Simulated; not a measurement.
# The complex V_Al-H in Al2O3 (R-3c) at charge −2, part 2 of 2

How does the lattice of Al2O3 (R-3c) respond to V_Al-H at charge −2, and which states lie at the filling edge? The model is a cell of 80 host atoms with 1 Al taken out and 1 H put in.

Plane-wave PAW DFT, PBEsol; relaxation and single points of a defect supercell at fixed charge in a uniform background.

So far. Step 2 (Relaxation, PBEsol): Neighbours of the added atoms: H80: O48 1.00, O25 2.15, O19 2.22 Å.

## Step 3: Levels and charges at this geometry

Level of this step: plane-wave PAW DFT, PBEsol; single point of a charged defect supercell on the structure relaxed with PBEsol; PAW set soft_1.

The relaxed structure is kept and the sampling changed to a 2×2×2 shifted mesh. This run also reports how far each state near the gap is spread, and the spin density at the nuclei.

The sampling is now a 2×2×2 shifted mesh.

qm2_M2.point/input.yaml

```yaml
crystal:
  checkpoint: "../qm2_M2.relax.run"
  host: checkpoint
total_charge: -2
basis:
  ecutwfc: 420
  xc_grid: 2
hamiltonian:
  xc: pbesol
  pseudopotentials: { kind: paw, paw: { folder: soft_1 }, xc_functional: pbe }
kpoints:
  mp_grid: { grid: [2, 2, 2], shift: [0.5, 0.5, 0.5] }
magnetization:
  spin_polarized: true
  initial_magnetization: 2
  spin_locking: { lock_magnetization: hard }
scf:
  occupations: { method: fermi_dirac, width: 0.01 }
  max_iter: 60
output:
  forces: true
  eigenvalues: true
  charged_corrections:
    epsilon: [3.29, 3.29, 3.26]
    static_epsilon: [9.66, 9.66, 11.75]
    defect_position: [0.426023, 0.426023, 0.426023]
  eigenstates: { localisation: true }
  populations: true
  efg: {}
checkpoint:
  read: "../qm2_M2.relax.run"
  write: "../qm2_M2.point.run"
  compress: false
  write_wavefunctions: false
  write_every: 100000
```

Command:

```bash
$ dft run input.yaml --threads 4 --pin off --max-ram 7536MiB --backend cpu --events-out ev --progress --plain --runs-dir out
```

Numbers of over 12 decimals in the logs are rounded to 6 here.

The log of the run:

```text
[...]
crystal.checkpoint: the structure is that of <dir>, a `relax` run, at its step 7: its result, under pbesol at a charge of -2 e; 80 atoms read, 0 with a starting moment; crystal.structure_sha256 for this input is
[...]
Crystal: 80 atoms, lattice volume = 684.717 Å³
Basis set: ecut = 420 eV, 13355 PW (Γ), exchange–correlation on 144×144×144 points (8 copies of the dense FFT grid, shifted against one another)
Bands: 273, of which v1, the nominal top of the filled ones, is band 192 counted from 1 (191 counted from 0)
Symmetry: 1 space group operations
[...]
k-points: 4 of 8 (time reversal used)
[...]
Stability of the state it starts from, as read at its close in the collinear treatment: not read negative (Ritz values of 1 − χ₀K, real part plus size of imaginary part, from 1.0 to 1.2, by its mixing steps under no symmetry); [...]
Starting moments: Σ|m| = 2 μB on 80 of 80 sites; this step starts from the density that it was given
[...]
iter 1 solved again at ethr=1.46e-5 eV; its pass at ethr=3.10e-3 eV (dr2=5.62e-2 eV) is discarded
[...]
SCF iter  15: F=-43291.049334 eV  HF=-43291.049334 eV  |F-HF|=6.11e-10  |Δ(HF+E_count)|=  8.73e-11  Δρ=2.87e-7 (↑1.05e-7 ↓2.87e-7)  dr2=9.12e-10  dr2_m=1.09e-10  M=2.000 μB ∫|m|=2.013 μB  ethr=1.00e-12  ⟨swp⟩=2.0  Hψ=3613  notcnv=0
SCF 1 converged in 15 iterations: F = -43291.049334 eV  dr2 = 9.12e-10
[...]
SCF converged after 15 iterations
[...]
Magnetization: 2.0000 μB (193.0000 up, 191.0000 down)
Absolute magnetization: 2.0133 μB (∫|ρ↑−ρ↓|, with the PAW one-centre terms)
[...]
Per-site moments (μB) at R_I (Å): [(0.00147938, 0.769409), (0.00383467, 0.765385), (0.00406584, 0.764427), [... 77 left out ...]
Free energy (F): -43291.049334 eV
[...]
Internal energy: -43291.044956 eV  (E = F + TS)
E sigma→0 (E₀):  -43291.047145 eV
Entropy (-TS):   -0.004377 eV (-0.055 meV/atom)
Fermi energy:    11.089180 (↑ 14.735535, ↓ 7.672144) eV
[...]
--- Forces (eV/Å), atoms counted from 1 ---
  atom   1  Al     0.00055354    -0.00184728    -0.02240747
  atom   2  Al    -0.01297809    -0.00424988     0.01824077
  [... 14 atoms left out ...]
  atom  17  O      0.01421838     0.00796340    -0.00686705
  [... 1 atom left out ...]
  atom  19  O     -0.00717222     0.00991733    -0.02201770
  [... 4 atoms left out ...]
  atom  24  O      0.01801849    -0.00224501     0.00689409
  atom  25  O      0.00688382    -0.01303176    -0.01318207
  [... 6 atoms left out ...]
  atom  32  Al     0.00623544    -0.01017006     0.03895833
  [... 13 atoms left out ...]
  atom  46  O     -0.00728708    -0.01004435    -0.00022278
  [... 1 atom left out ...]
  atom  48  O      0.02718430    -0.01507758    -0.00726001
  [... 13 atoms left out ...]
  atom  62  Al    -0.02316649    -0.00271909     0.09321298
  [... 17 atoms left out ...]
  atom  80  H     -0.03680857     0.01205875    -0.00088233
  max |Σ_I F_I| component: 6.78e-6 eV/Å
--- PAW observables at the nuclei: V_zz in 10²¹ V/m², potentials from the cell's mean, atoms counted from 1 ---
  atom   1  Al V_zz =    +0.357153   η = 0.4422   by run symmetry: allowed
            electrostatic potential = -1231.631821 V   contact ρ = 10081.757012 e/Å³   contact ρ_s (e/Å³): all electrons +0.210450, valence +0.215354
  [... 30 lines on atoms farther from the defect left out ...]
  atom  17  O  V_zz =    -2.860335   η = 0.8664   by run symmetry: allowed
[...]
atom  19  O  V_zz =    -2.966618   η = 0.4494   by run symmetry: allowed
[...]
atom  24  O  V_zz =    +2.356535   η = 0.9008   by run symmetry: allowed
[...]
atom  25  O  V_zz =    -2.996996   η = 0.2954   by run symmetry: allowed
[...]
atom  32  Al V_zz =    -0.866474   η = 0.8460   by run symmetry: allowed
[...]
atom  46  O  V_zz =    -2.660951   η = 0.8751   by run symmetry: allowed
[...]
atom  48  O  V_zz =    +9.513432   η = 0.4974   by run symmetry: allowed
[...]
atom  62  Al V_zz =    +0.928242   η = 0.8775   by run symmetry: allowed
[...]
atom  80  H  V_zz =    +3.195763   η = 0.0387   by run symmetry: allowed
[...]
F Makov-Payne    = n/a  (the rows are of the electrons' constant alone; dft place-levels tells what screens the charge)
[...]
--- Band table (eV; the first three rows and the last of 8) ---
[...]
[... further k-points left out ...]
--- Löwdin populations: 80 sites ---
  site symbol       q [e]    m [muB]
     0     Al      1.7765     0.0079
     1     Al      1.7748     0.0174
  [... 14 atoms left out ...]
    16      O      6.7738     0.1229
  [... 1 atom left out ...]
    18      O      6.7408     0.2059
  [... 4 atoms left out ...]
    23      O      6.7670     0.1319
    24      O      6.7483     0.1892
  [... 6 atoms left out ...]
    31     Al      1.7666     0.0105
  [... 13 atoms left out ...]
    45      O      6.7791     0.1172
  [... 1 atom left out ...]
    47      O      6.6664     0.0108
  [... 13 atoms left out ...]
    61     Al      1.7697     0.0112
  [... 17 atoms left out ...]
    79      H      0.6000     0.0091
  spilling = 0.008004 (of n_electrons = 384.000000)
```

Run time: 2.4 min. Hardware: 4 threads of Intel Xeon Platinum 8259CL at 2.50GHz (Skylake/Cascade Lake), shared host; peak memory 4 GiB.

Reading the cycles: dr2 is the Hartree energy of the density residual (eV), the measure of convergence; HF is the Harris–Foulkes estimate of the energy, which meets the free energy F at convergence.

Under PBEsol at a 2×2×2 shifted mesh the largest force component on this structure is 0.09 eV/Å.

States next to the filling edge at the first k-point, on the run's own zero (eigenstates.tsv). The participation number counts the atoms that a state is spread over, of 80; bands count from 0.

```tsv
spin	band	energy (eV)	occupation	participation	largest share on	share
down	185	7.124	1.00	41.7	O9	0.05
down	186	7.159	1.00	34.8	O8	0.07
down	187	7.281	1.00	16.0	O25	0.18
down	188	7.533	1.00	9.0	O17	0.24
down	189	7.577	1.00	9.0	O46	0.22
down	190	7.635	0.97	4.6	O24	0.44
down	191	7.750	0.00	8.9	O19	0.21
down	192	13.654	0.00	79.0	O57	0.02
down	193	15.123	0.00	78.1	H80	0.02
down	194	16.120	0.00	47.7	H80	0.08
down	195	16.234	0.00	47.3	H80	0.09
up	187	7.160	1.00	37.2	O25	0.06
up	188	7.331	1.00	16.8	O25	0.14
up	189	7.340	1.00	15.4	O24	0.14
up	190	7.398	1.00	9.6	O46	0.23
up	191	7.463	1.00	10.5	O24	0.24
up	192	13.596	1.00	78.9	O57	0.02
up	193	15.062	0.00	78.0	H80	0.02
up	194	16.056	0.00	39.7	H80	0.10
up	195	16.172	0.00	49.3	H80	0.08
up	196	16.322	0.00	69.8	O44	0.03
up	197	16.342	0.00	69.3	Al52	0.03
```

Löwdin populations of the atoms near the centre, and their excess over far atoms of the same element, which can also hold differences between inequivalent host sites (the log counts sites from 0):

```tsv
atom	distance from the centre (Å)	electrons	excess
H80	1.03	0.600	-
O48	1.89	6.666	-0.116
O19	1.97	6.741	-0.042
O25	1.97	6.748	-0.034
O17	2.11	6.774	-0.009
O46	2.11	6.779	-0.003
O24	2.11	6.767	-0.015
Al1	2.50	1.777	0.001
```

The largest moments in the atoms' spheres: O19 0.16, O25 0.15, O24 0.10, O17 0.10, O46 0.09, O78 0.05 μB.

Contact couplings A = (2/3) μ0 ge μB gN μN ρs / (2S h), for each element's most abundant magnetic isotope:

```tsv
atom	isotope	distance from the centre (Å)	contact spin density (e/Å³)	A (MHz)
Al53	27Al	3.53	0.599	51.7
Al71	27Al	7.00	0.549	47.5
Al60	27Al	5.45	0.535	46.2
Al73	27Al	5.90	0.527	45.5
Al72	27Al	3.85	0.519	44.8
Al12	27Al	5.55	0.514	44.4
Al41	27Al	5.11	0.513	44.3
Al50	27Al	5.46	0.510	44.1
Al40	27Al	3.28	0.510	44.0
Al31	27Al	4.77	0.507	43.7
```

From the caveats of place-levels on the PBEsol run of this state at a 2×2×2 shifted mesh, each cut to its opening words:

- charge −2 (2 μB): it parts from the run at its places by a charge that spreads by about 3.1 Å along one vector (1.4 Å or more is wide), by its potential at epsilon [3.29, 3.29, [...]
- charge −2 (2 μB): its displacements don't fall off away from the defect: farther atoms stand 0.013 Å off the host's places
- charge −2 (2 μB): its moments are held at its close (magnetization.spin_locking), by a field of 3.409 eV a Bohr magneton, and its energy and levels are of the state that this [...]

## Step 4: Outcome

| Property | Result |
| --- | --- |
| charge | −2 |
| total moment | 2.00 μB, locked in the input |
| energy over the lowest state of this charge, uncorrected | 6.51 eV |
| energy gained in the first finished relaxation of this state as set up | 3.06 eV, from the start as set up |
| largest displacement from the places given at the start | 0.39 Å |
| atoms nearest to the centre | H 1.03, O 1.89, O 1.97, O 1.97, O 2.11, O 2.11, O 2.11 Å |
| states at the filling edge | filled in part |
| largest moment in an atom's sphere | 0.16 μB on O19; 1 other comes within a tenth of that |

What this shows: At charge −2 the cell relaxes by 3.06 eV from its start (a figure that depends in part on that start) in its first finished relaxation; after the last one (PBEsol) atoms stand up to 0.39 Å from the places given at the start. place-levels (PBEsol) holds charge −2 at 0 μB (lowest) and 2 μB (6.37 eV over the lowest), and puts (−1/−2) at 1.17 eV above the valence top, with a gap of 6.04 eV. Another run of this charge, with another spin or start, lies 6.51 eV lower under PBEsol at a 2×2×2 shifted mesh, so this is not the ground state. The energy fell by 3.057 eV from the randomly displaced start; against the sites as typed, H80 ends farthest off, by 0.39 Å, once the mean shift is taken out. Under PBEsol at a 2×2×2 shifted mesh, some levels at the filling edge are filled in part, under a smearing of 0.01 eV. Under PBEsol the spin or a carrier reads as spread out; as far as it is, those hyperfine couplings shrink as the cell grows and aren't those of a centre alone. What this leaves open: PBEsol makes the gap too small and tends to spread out bound carriers.

[Logs are printed without paths, hosts, clocks, repeated set-up lines and the standing remarks that a program may print on its own settings, such as how far it seeks lower states.]

[Hosts, paths, dates, database ids (printed as entryN), source tags and the programs' standing remarks are cut or masked in the printed files.]

[A defect's name tells the site on which it was built; relaxed atoms can leave that site.]

[For some hosts the program warned that the k-mesh of the response run may be too coarse for force constants and the static dielectric constant; such warnings are not shown here.]
